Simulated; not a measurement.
```cif
data_lapb3
_symmetry_space_group_name_H-M 'Pm-3m'
_symmetry_Int_Tables_number 221
_cell_length_a 4.8811
_cell_length_b 4.8811
_cell_length_c 4.8811
_cell_angle_alpha 90.000
_cell_angle_beta 90.000
_cell_angle_gamma 90.000
_cell_volume 116.29
loop_
_atom_site_label
_atom_site_type_symbol
_atom_site_symmetry_multiplicity
_atom_site_Wyckoff_symbol
_atom_site_fract_x
_atom_site_fract_y
_atom_site_fract_z
_atom_site_occupancy
La1 La 1 a 0.00000 0.00000 0.00000 1
Pb1 Pb 3 c 0.00000 0.50000 0.50000 1
_calc_subject 'Tc of LaPb3 (Pm-3m) from its phonons'
_calc_method 'DFT PBEsol, scalar-relativistic, plane waves, PAW'
_calc_program 'unnamed code'
_calc_settings_of_one_run 'cutoff 420 eV, 6×6×6 k-mesh, Methfessel-Paxton occupations, smearing width 0.2 eV, 8×8×8 scattering mesh, 2×2×2 q-mesh'
_calc_cost '6 runs, 9.3 min in all on 8 threads of Arm Neoverse V1, shared host (the runs of this entry)'
_calc_notes 'The program’s warnings: eigensolver not converged. No spin–orbit coupling, which matters for Pb. By the run’s own test λ is not converged in the fine mesh: it moves by 6 % between the two finest. The run’s transport test calls it not converged in the mesh; ρ(300 K) moves by 5 % in the component that moves most. μ* is a typed number, phonons are harmonic, and spin fluctuations are left out; at μ* = 0.13 McMillan’s formula turns 1 % in λ into about 4.2 % in Tc.'
_calc_meshes 'q 2×2×2, k 6×6×6, scattering 8×8×8'
_calc_coupling_constant_lambda '0.551'
_calc_log_mean_phonon_energy_omega_log '7.63 meV'
_calc_allen_dynes_tc_at_mu_star_0p1 '1.58 K'
_calc_allen_dynes_tc_at_mu_star_0p13 '1.04 K'
_calc_anisotropic_eliashberg_tc_at_mu_star_0p1 '1.47 K'
_calc_anisotropic_eliashberg_tc_at_mu_star_0p13 '0.947 K'
```

[Logs are printed without paths, hosts, clocks, repeated set-up lines and the standing remarks that a program may print on its own settings, such as how far it seeks lower states.]

[Hosts, paths, dates, database ids (printed as entryN), source tags and the programs' standing remarks are cut or masked in the printed files.]
